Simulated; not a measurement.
# Collinear magnetic orders of InNi2SbO6

A self-consistent run ends on one state, which hangs on the start. Several orders of InNi2SbO6 are therefore started and their energies compared.

Method: PBE with U = 6 eV on Ni d; plane-wave spin-polarised DFT, collinear, default PAW files, self-consistent single point.

**What experiment says.**

“Field-induced magnetic structures in the chiral polar antiferromagnet Ni2InSbO6” (2023, arxiv:2307.09082) quotes from earlier work for Ni2InSbO6, corundum-related ordered chiral polar structure (bulk crystal): moment (ordered Ni2+ moment in the helical phase) 1.89 μB [Literature value from earlier neutron diffraction; long-wavelength helical order …].

Most raw output is cut from this account.

In doubt: warnings of the run leave room for a lower electronic state (step 2), so energies may not be the lowest and differences between runs may mislead.

## (1) Starting point

The structure is trigonal, space group R3 (No. 146). Conventional cell: a = 5.286 Å, b = 5.286 Å, c = 14.240 Å, α = 90.00°, β = 90.00°, γ = 120.00°. In has 6 O at 2.13 to 2.29 Å nearest. Nearest to Ni lie 6 O at 2.05 to 2.15 Å. Ni has 6 O at 2.08 to 2.16 Å nearest. Sb has 6 O at 2.00 to 2.06 Å nearest. Nearest to O lie 1 Sb at 2.00 Å and 2 Ni at 2.08 to 2.15 Å and 1 In at 2.29 Å. Nearest to O lie 2 Ni at 2.05 to 2.16 Å and 1 Sb at 2.06 Å and 1 In at 2.13 Å. Farther neighbours and most contacts between anions are not listed.

## (2) Order 1, typed as ferro ++

The density is converged from the given moments; the state reached depends on that start.

All moments start parallel, the simplest order.

input.yaml

```yaml
crystal:
  lattice:
    - [2.6431540372, 1.5260256949, 4.7466677741]
    - [-2.6431540372, 1.5260256949, 4.7466677741]
    - [0.0, -3.0520513898, 4.7466677741]
  atoms:
    - { symbol: In, position: [0.205683, 0.205683, 0.205683] }
    - { symbol: Ni, position: [0.998368, 0.998368, 0.998368], spin: 2.0 }
    - { symbol: Ni, position: [0.49317433, 0.49317433, 0.49317433], spin: 2.0 }
    - { symbol: Sb, position: [0.695951, 0.695951, 0.695951] }
    - { symbol: O, position: [0.786458, 0.083862, 0.412867] }
    - { symbol: O, position: [0.083862, 0.412867, 0.786458] }
    - { symbol: O, position: [0.412867, 0.786458, 0.083862] }
    - { symbol: O, position: [0.30214, 0.88285, 0.615045] }
    - { symbol: O, position: [0.88285, 0.615045, 0.30214] }
    - { symbol: O, position: [0.615045, 0.30214, 0.88285] }
magnetization:
  spin_polarized: true
kpoints:
  mp_grid: { grid: [6, 6, 6] }
hamiltonian:
  xc: pbe
  hubbard: { sites: [{ species: Ni, l: d, u_eff: 6.0 }] }
scf:
  occupations: { method: fermi_dirac, width: 0.1 }
checkpoint:
  write: ground.run
  compress: false
  write_wavefunctions: false
  write_every: 100000
```

Started as:

```
$ dft run input.yaml --threads 4 --pin off --max-ram 15360MiB --backend cpu --events-out ev --progress --plain --runs-dir out
```

Elapsed: 91 s, on 4 threads of Arm Neoverse V1, shared host; peak memory 2.7 GiB.

Site moment by atom:

```csv
atom,site moment (μB)
In1,0.00
Ni2,1.70
Ni3,1.71
Sb4,0.00
O5,0.07
O6,0.07
O7,0.07
O8,0.07
O9,0.07
O10,0.07
```

The run ends ferromagnetic, with moments up to 1.71 μB.

## (3) Start 2: antiferro +−

Now an order with opposed moments, at the same cutoff and smearing.

The shells start from the occupation matrices of the lowest run so far, in the hope that the orders share one orbital state.

Edit input.yaml of step 2 so:

```diff
@@ -8,3 +8,3 @@
     - { symbol: Ni, position: [0.998368, 0.998368, 0.998368], spin: 2.0 }
-    - { symbol: Ni, position: [0.49317433, 0.49317433, 0.49317433], spin: 2.0 }
+    - { symbol: Ni, position: [0.49317433, 0.49317433, 0.49317433], spin: -2.0 }
     - { symbol: Sb, position: [0.695951, 0.695951, 0.695951] }
@@ -22,5 +22,38 @@
   xc: pbe
-  hubbard: { sites: [{ species: Ni, l: d, u_eff: 6.0 }] }
+  hubbard:
+    occupation_matrices:
+      a1_more:
+        matrix:
+          - [0.9969, 0.0, 0.0, 0.0, 0.0]
+          - [0.0, 0.9972, 0.0, 0.0003, -0.0004]
+          - [0.0, 0.0, 0.9972, -0.0004, -0.0003]
+          - [0.0, 0.0003, -0.0004, 0.9975, 0.0]
+          - [0.0, -0.0004, -0.0003, 0.0, 0.9975]
+      a1_less:
+        matrix:
+          - [0.9943, 0.0, 0.0, 0.0, 0.0]
+          - [0.0, 0.441, 0.0, 0.4014, -0.0915]
+          - [0.0, 0.0, 0.441, -0.0915, -0.4014]
+          - [0.0, 0.4014, -0.0915, 0.69, 0.0]
+          - [0.0, -0.0915, -0.4014, 0.0, 0.69]
+      a2_more:
+        matrix:
+          - [0.9974, 0.0, 0.0, 0.0, 0.0]
+          - [0.0, 0.9975, 0.0, -0.0005, -0.0005]
+          - [0.0, 0.0, 0.9975, -0.0005, 0.0005]
+          - [0.0, -0.0005, -0.0005, 0.9969, 0.0]
+          - [0.0, -0.0005, 0.0005, 0.0, 0.9969]
+      a2_less:
+        matrix:
+          - [0.9954, 0.0, 0.0, 0.0, 0.0]
+          - [0.0, 0.421, 0.0, -0.4061, -0.049]
+          - [0.0, 0.0, 0.421, -0.049, 0.4061]
+          - [0.0, -0.4061, -0.049, 0.7049, 0.0]
+          - [0.0, -0.049, 0.4061, 0.0, 0.7049]
+    sites:
+      - { site: 1, l: d, u_eff: 6.0, starting_ns: [{ spin: up, occupation_matrix: a1_more }, { spin: down, occupation_matrix: a1_less }] }
+      - { site: 2, l: d, u_eff: 6.0, starting_ns: [{ spin: up, occupation_matrix: a2_less }, { spin: down, occupation_matrix: a2_more }] }
 scf:
   occupations: { method: fermi_dirac, width: 0.1 }
+  lower_state_search: "off"
 checkpoint:
```

Wall time 37 s (4 threads); peak memory 0.86 GiB; 2.4 min of CPU time.

Site moment by atom:

```csv
atom,site moment (μB)
In1,0.00
Ni2,1.69
Ni3,-1.70
Sb4,0.00
O5,0.01
O6,0.01
O7,0.01
O8,0.00
O9,0.00
O10,0.00
```

The run ends antiferromagnetic, with moments up to 1.70 μB, 4.37 meV an atom below the first run in free energy.

## (4) Run 3 (antiferro q=(0,1/2,1/2) +−−+)

Wavevectors q are in fractions of the reciprocal vectors of the first cell as typed.

The shells start from the occupation matrices of the lowest run so far, in the hope that the orders share one orbital state.

This order needs a doubled cell of 20 atoms.

input.yaml

```yaml
crystal:
  lattice:
    - [2.6431540372, 1.5260256949, 4.7466677741]
    - [-5.2863080744, 3.0520513898, 9.4933355482]
    - [-2.6431540372, -1.5260256949, 9.4933355482]
  atoms:
    - { symbol: In, position: [0.205683, 0.0, 0.205683] }
    - { symbol: In, position: [0.205683, 0.5, 0.205683] }
    - { symbol: Ni, position: [0.998368, 0.0, 0.998368], spin: 2.0 }
    - { symbol: Ni, position: [0.998368, 0.5, 0.998368], spin: -2.0 }
    - { symbol: Ni, position: [0.49317433, 0.0, 0.49317433], spin: -2.0 }
    - { symbol: Ni, position: [0.49317433, 0.5, 0.49317433], spin: 2.0 }
    - { symbol: Sb, position: [0.695951, 0.0, 0.695951] }
    - { symbol: Sb, position: [0.695951, 0.5, 0.695951] }
    - { symbol: O, position: [0.786458, 0.8354975, 0.412867] }
    - { symbol: O, position: [0.786458, 0.3354975, 0.412867] }
    - { symbol: O, position: [0.083862, 0.8132045, 0.786458] }
    - { symbol: O, position: [0.083862, 0.3132045, 0.786458] }
    - { symbol: O, position: [0.412867, 0.351298, 0.083862] }
    - { symbol: O, position: [0.412867, 0.851298, 0.083862] }
    - { symbol: O, position: [0.30214, 0.1339025, 0.615045] }
    - { symbol: O, position: [0.30214, 0.6339025, 0.615045] }
    - { symbol: O, position: [0.88285, 0.1564525, 0.30214] }
    - { symbol: O, position: [0.88285, 0.6564525, 0.30214] }
    - { symbol: O, position: [0.615045, 0.709645, 0.88285] }
    - { symbol: O, position: [0.615045, 0.209645, 0.88285] }
magnetization:
  spin_polarized: true
kpoints:
  mp_grid: { grid: [6, 3, 6] }
hamiltonian:
  xc: pbe
  hubbard:
    occupation_matrices:
      a1_more:
        matrix:
          - [0.9965, 0.0, 0.0, 0.0, 0.0]
          - [0.0, 0.9967, 0.0, 0.0006, -0.0001]
          - [0.0, 0.0, 0.9967, -0.0001, -0.0006]
          - [0.0, 0.0006, -0.0001, 0.9968, 0.0]
          - [0.0, -0.0001, -0.0006, 0.0, 0.9968]
      a1_less:
        matrix:
          - [0.9949, 0.0, 0.0, 0.0, 0.0]
          - [0.0, 0.4456, 0.0, 0.4024, -0.0803]
          - [0.0, 0.0, 0.4456, -0.0803, -0.4024]
          - [0.0, 0.4024, -0.0803, 0.6902, 0.0]
          - [0.0, -0.0803, -0.4024, 0.0, 0.6902]
      a2_more:
        matrix:
          - [0.9971, 0.0, 0.0, 0.0, 0.0]
          - [0.0, 0.9972, 0.0, -0.0008, -0.0003]
          - [0.0, 0.0, 0.9972, -0.0003, 0.0008]
          - [0.0, -0.0008, -0.0003, 0.9965, 0.0]
          - [0.0, -0.0003, 0.0008, 0.0, 0.9965]
      a2_less:
        matrix:
          - [0.9957, 0.0, 0.0, 0.0, 0.0]
          - [0.0, 0.4247, 0.0, -0.4053, -0.034]
          - [0.0, 0.0, 0.4247, -0.034, 0.4053]
          - [0.0, -0.4053, -0.034, 0.7066, 0.0]
          - [0.0, -0.034, 0.4053, 0.0, 0.7066]
    sites:
      - { site: 2, l: d, u_eff: 6.0, starting_ns: [{ spin: up, occupation_matrix: a1_more }, { spin: down, occupation_matrix: a1_less }] }
      - { site: 3, l: d, u_eff: 6.0, starting_ns: [{ spin: up, occupation_matrix: a1_less }, { spin: down, occupation_matrix: a1_more }] }
      - { site: 4, l: d, u_eff: 6.0, starting_ns: [{ spin: up, occupation_matrix: a2_less }, { spin: down, occupation_matrix: a2_more }] }
      - { site: 5, l: d, u_eff: 6.0, starting_ns: [{ spin: up, occupation_matrix: a2_more }, { spin: down, occupation_matrix: a2_less }] }
scf:
  occupations: { method: fermi_dirac, width: 0.1 }
  lower_state_search: "off"
checkpoint:
  write: ground.run
  compress: false
  write_wavefunctions: false
  write_every: 100000
```

Elapsed: 2 min, on 4 threads; peak memory 2.5 GiB.

Site moment by atom:

```csv
atom,site moment (μB)
In1,0.00
In2,0.00
Ni3,1.70
Ni4,-1.70
Ni5,-1.71
Ni6,1.71
Sb7,0.00
Sb8,0.00
O9,0.01
O10,-0.01
O11,-0.06
O12,0.06
O13,-0.06
O14,0.06
O15,0.00
O16,0.00
O17,-0.06
O18,0.06
O19,-0.07
O20,0.07
```

The run ends antiferromagnetic, with moments up to 1.71 μB, 1.65 meV an atom below the first run in free energy.

## (5) Start 4: antiferro q=(0,1/2,1/2) +−+−

A self-consistent run from these starting moments shows which magnetic state they lead to.

The shells start from the occupation matrices of the lowest run so far, in the hope that the orders share one orbital state.

This order needs a doubled cell of 20 atoms.

Edit input.yaml of step 4 so:

```diff
@@ -10,4 +10,4 @@
     - { symbol: Ni, position: [0.998368, 0.5, 0.998368], spin: -2.0 }
-    - { symbol: Ni, position: [0.49317433, 0.0, 0.49317433], spin: -2.0 }
-    - { symbol: Ni, position: [0.49317433, 0.5, 0.49317433], spin: 2.0 }
+    - { symbol: Ni, position: [0.49317433, 0.0, 0.49317433], spin: 2.0 }
+    - { symbol: Ni, position: [0.49317433, 0.5, 0.49317433], spin: -2.0 }
     - { symbol: Sb, position: [0.695951, 0.0, 0.695951] }
@@ -65,4 +65,4 @@
       - { site: 3, l: d, u_eff: 6.0, starting_ns: [{ spin: up, occupation_matrix: a1_less }, { spin: down, occupation_matrix: a1_more }] }
-      - { site: 4, l: d, u_eff: 6.0, starting_ns: [{ spin: up, occupation_matrix: a2_less }, { spin: down, occupation_matrix: a2_more }] }
-      - { site: 5, l: d, u_eff: 6.0, starting_ns: [{ spin: up, occupation_matrix: a2_more }, { spin: down, occupation_matrix: a2_less }] }
+      - { site: 4, l: d, u_eff: 6.0, starting_ns: [{ spin: up, occupation_matrix: a2_more }, { spin: down, occupation_matrix: a2_less }] }
+      - { site: 5, l: d, u_eff: 6.0, starting_ns: [{ spin: up, occupation_matrix: a2_less }, { spin: down, occupation_matrix: a2_more }] }
 scf:
```

It took 2.2 min on 4 threads; peak memory 2.5 GiB.

The run ends antiferromagnetic, with moments up to 1.70 μB, 2.99 meV an atom below the first run in free energy.

## (6) Run 5 (antiferro q=(1/2,1/2,1/2) +−+−)

To compare like with like, the orbital state of the lowest run so far is carried over.

This order needs a doubled cell of 20 atoms.

This run holds the same structure in another cell (a 5.643 → 11.286 Å, b 11.286 → 9.972 Å, α 27.9 → 30.7°, β 50.6 → 27.9°, γ 55.9 → 27.9°).

input.yaml, the sections that differ from step 5:

```yaml
crystal:
  lattice:
    - [5.2863080744, 3.0520513898, 9.4933355482]
    - [0.0, 3.0520513898, 9.4933355482]
    - [2.6431540372, -1.5260256949, 9.4933355482]
  atoms:
    - { symbol: In, position: [0.8971585, 0.205683, 0.205683] }
    - { symbol: In, position: [0.3971585, 0.205683, 0.205683] }
    - { symbol: Ni, position: [0.500816, 0.998368, 0.998368], spin: 2.0 }
    - { symbol: Ni, position: [0.000816, 0.998368, 0.998368], spin: -2.0 }
    - { symbol: Ni, position: [0.753412835, 0.49317433, 0.49317433], spin: 2.0 }
    - { symbol: Ni, position: [0.253412835, 0.49317433, 0.49317433], spin: -2.0 }
    - { symbol: Sb, position: [0.6520245, 0.695951, 0.695951] }
    - { symbol: Sb, position: [0.1520245, 0.695951, 0.695951] }
    - { symbol: O, position: [0.1448645, 0.083862, 0.412867] }
    - { symbol: O, position: [0.6448645, 0.083862, 0.412867] }
    - { symbol: O, position: [0.4422685, 0.412867, 0.786458] }
    - { symbol: O, position: [0.9422685, 0.412867, 0.786458] }
    - { symbol: O, position: [0.7712735, 0.786458, 0.083862] }
    - { symbol: O, position: [0.2712735, 0.786458, 0.083862] }
    - { symbol: O, position: [0.4021225, 0.88285, 0.615045] }
    - { symbol: O, position: [0.9021225, 0.88285, 0.615045] }
    - { symbol: O, position: [0.9828325, 0.615045, 0.30214] }
    - { symbol: O, position: [0.4828325, 0.615045, 0.30214] }
    - { symbol: O, position: [0.7150275, 0.30214, 0.88285] }
    - { symbol: O, position: [0.2150275, 0.30214, 0.88285] }
kpoints:
  mp_grid: { grid: [3, 6, 6] }
# magnetization, hamiltonian, scf, checkpoint: as in step 5
```

The job ended after 39 s (4 threads; peak memory 1.4 GiB).

The run ends antiferromagnetic, with moments up to 1.70 μB, 3.17 meV an atom below the first run in free energy.

## (7) Run 6 (ferro ++)

An open shell under U can end in several orbital states, so this order is run again from the occupation matrices of the lowest run so far.

input.yaml

```yaml
crystal:
  lattice:
    - [2.6431540372, 1.5260256949, 4.7466677741]
    - [-2.6431540372, 1.5260256949, 4.7466677741]
    - [0.0, -3.0520513898, 4.7466677741]
  atoms:
    - { symbol: In, position: [0.205683, 0.205683, 0.205683] }
    - { symbol: Ni, position: [0.998368, 0.998368, 0.998368], spin: 2.0 }
    - { symbol: Ni, position: [0.49317433, 0.49317433, 0.49317433], spin: 2.0 }
    - { symbol: Sb, position: [0.695951, 0.695951, 0.695951] }
    - { symbol: O, position: [0.786458, 0.083862, 0.412867] }
    - { symbol: O, position: [0.083862, 0.412867, 0.786458] }
    - { symbol: O, position: [0.412867, 0.786458, 0.083862] }
    - { symbol: O, position: [0.30214, 0.88285, 0.615045] }
    - { symbol: O, position: [0.88285, 0.615045, 0.30214] }
    - { symbol: O, position: [0.615045, 0.30214, 0.88285] }
magnetization:
  spin_polarized: true
kpoints:
  mp_grid: { grid: [6, 6, 6] }
hamiltonian:
  xc: pbe
  hubbard:
    occupation_matrices:
      a1_more:
        matrix:
          - [0.9965, 0.0, 0.0, 0.0, 0.0]
          - [0.0, 0.9967, 0.0, 0.0006, -0.0001]
          - [0.0, 0.0, 0.9967, -0.0001, -0.0006]
          - [0.0, 0.0006, -0.0001, 0.9968, 0.0]
          - [0.0, -0.0001, -0.0006, 0.0, 0.9968]
      a1_less:
        matrix:
          - [0.9949, 0.0, 0.0, 0.0, 0.0]
          - [0.0, 0.4456, 0.0, 0.4024, -0.0803]
          - [0.0, 0.0, 0.4456, -0.0803, -0.4024]
          - [0.0, 0.4024, -0.0803, 0.6902, 0.0]
          - [0.0, -0.0803, -0.4024, 0.0, 0.6902]
      a2_more:
        matrix:
          - [0.9971, 0.0, 0.0, 0.0, 0.0]
          - [0.0, 0.9972, 0.0, -0.0008, -0.0003]
          - [0.0, 0.0, 0.9972, -0.0003, 0.0008]
          - [0.0, -0.0008, -0.0003, 0.9965, 0.0]
          - [0.0, -0.0003, 0.0008, 0.0, 0.9965]
      a2_less:
        matrix:
          - [0.9957, 0.0, 0.0, 0.0, 0.0]
          - [0.0, 0.4247, 0.0, -0.4053, -0.034]
          - [0.0, 0.0, 0.4247, -0.034, 0.4053]
          - [0.0, -0.4053, -0.034, 0.7066, 0.0]
          - [0.0, -0.034, 0.4053, 0.0, 0.7066]
    sites:
      - { site: 1, l: d, u_eff: 6.0, starting_ns: [{ spin: up, occupation_matrix: a1_more }, { spin: down, occupation_matrix: a1_less }] }
      - { site: 2, l: d, u_eff: 6.0, starting_ns: [{ spin: up, occupation_matrix: a2_more }, { spin: down, occupation_matrix: a2_less }] }
scf:
  occupations: { method: fermi_dirac, width: 0.1 }
  lower_state_search: "off"
checkpoint:
  write: ground.run
  compress: false
  write_wavefunctions: false
  write_every: 100000
```

It took 38 s on 4 threads; peak memory 0.84 GiB; 2.3 min of CPU time.

The run ends ferromagnetic, with moments up to 1.71 μB.

It ends on the same state as the earlier run of this order.

## (8) The states side by side

Lowest of the starts tried; no proof of the ground state. Ranking, by row:

```csv
typed order,final state,order kept,energy over the lowest (meV an atom),energy (meV a magnetic atom),largest moment (μB),net moment (μB a cell),atoms
antiferro +-,antiferromagnetic,yes,0,0,1.696,0,10
"antiferro q=(1/2,1/2,1/2) +-+-",antiferromagnetic,yes,1.203,6.014,1.702,0,20
"antiferro q=(0,1/2,1/2) +-+-",antiferromagnetic,yes,1.38,6.899,1.702,0,20
"antiferro q=(0,1/2,1/2) +--+",antiferromagnetic,yes,2.727,13.63,1.707,0,20
ferro ++,ferromagnetic,yes,4.374,21.87,1.713,4,10
```

## (9) Check by the couplings

Couplings from a run on the lowest state (constrained moments), the nearest shells, then any above a tenth of the largest J:

```csv
pair,distance (Å),mean J (meV),range within the shell (meV)
Ni–Ni,3.82,-1.16,0
Ni–Ni,3.91,-2.61,0
Ni–Ni,5.29,-0.0132,0.046
Ni–Ni,5.64,-0.0590,0.079
Ni–Ni,6.52,-0.0632,0
Ni–Ni,6.58,-1.9e-4,0
Ni–Ni,7.05,-0.0168,0
Ni–Ni,7.19,-8.5e-4,0
```

With E = −Σ J e·e over ordered pairs, summed pair by pair out to 11.64 Å, the orders cost (meV a magnetic atom):

```csv
typed order,self-consistent,from the couplings
antiferro +-,0.0,0.0
"antiferro q=(1/2,1/2,1/2) +-+-",6.0,6.8
"antiferro q=(0,1/2,1/2) +-+-",6.9,7.3
"antiferro q=(0,1/2,1/2) +--+",13.6,14.4
ferro ++,21.9,23.0
```

## (10) What came out

```
lowest state found                : antiferromagnetic (typed antiferro +−)
largest site moment in that state : 1.70 μB
net moment a cell in that state   : 0 μB
next state                        : antiferromagnetic, 6.01 meV a magnetic atom higher
```

What this shows: Of the runs that finished, the antiferromagnetic state from the start «antiferro +−» lies lowest, with moments up to 1.70 μB, 6.0 meV a magnetic atom below the next, another antiferromagnetic state. The moments on Ni change by no more than 2 % between the orders, so they keep their size. The couplings rank the orders as the self-consistent runs do; the largest miss is 1.12 meV, on an order at 21.9 meV.

What this leaves open: Only 5 distinct collinear end states were compared; further patterns, canted and longer-period orders are not in the ranking. Computed site moments are spin alone, inside a sphere; measured ones hold the orbital part as well. The cell is a computed entry of a database, at its computed volume; whether it is the phase that this substance takes at low temperature was not checked, so the results belong to this structure alone. The program's own search for lower states was off in the run that this rests on.

Calculation against experiment:

```
        quantity  measured  PBE with U = 6 eV on Ni d
moment (Ni) (μB)      1.89             1.70 (-10.2 %)
```

Measured values from arxiv:2307.09082 (2023).

How well it matches: The moment is off by -10.2 %. No cell relaxation is part of this session.

[Logs and program files are shortened in this print: banners, set-up blocks, solver, clock and traceback lines can be left out without a mark of their own.]

[Logs are printed without paths, hosts, clocks, repeated set-up lines and the standing remarks that a program may print on its own settings, such as how far it seeks lower states.]

[Hosts, paths, dates, database ids (printed as entryN), source tags and the programs' standing remarks are cut or masked in the printed files.]

[Where a cell is said to come from a database of computed structures, the database is the Materials Project.]
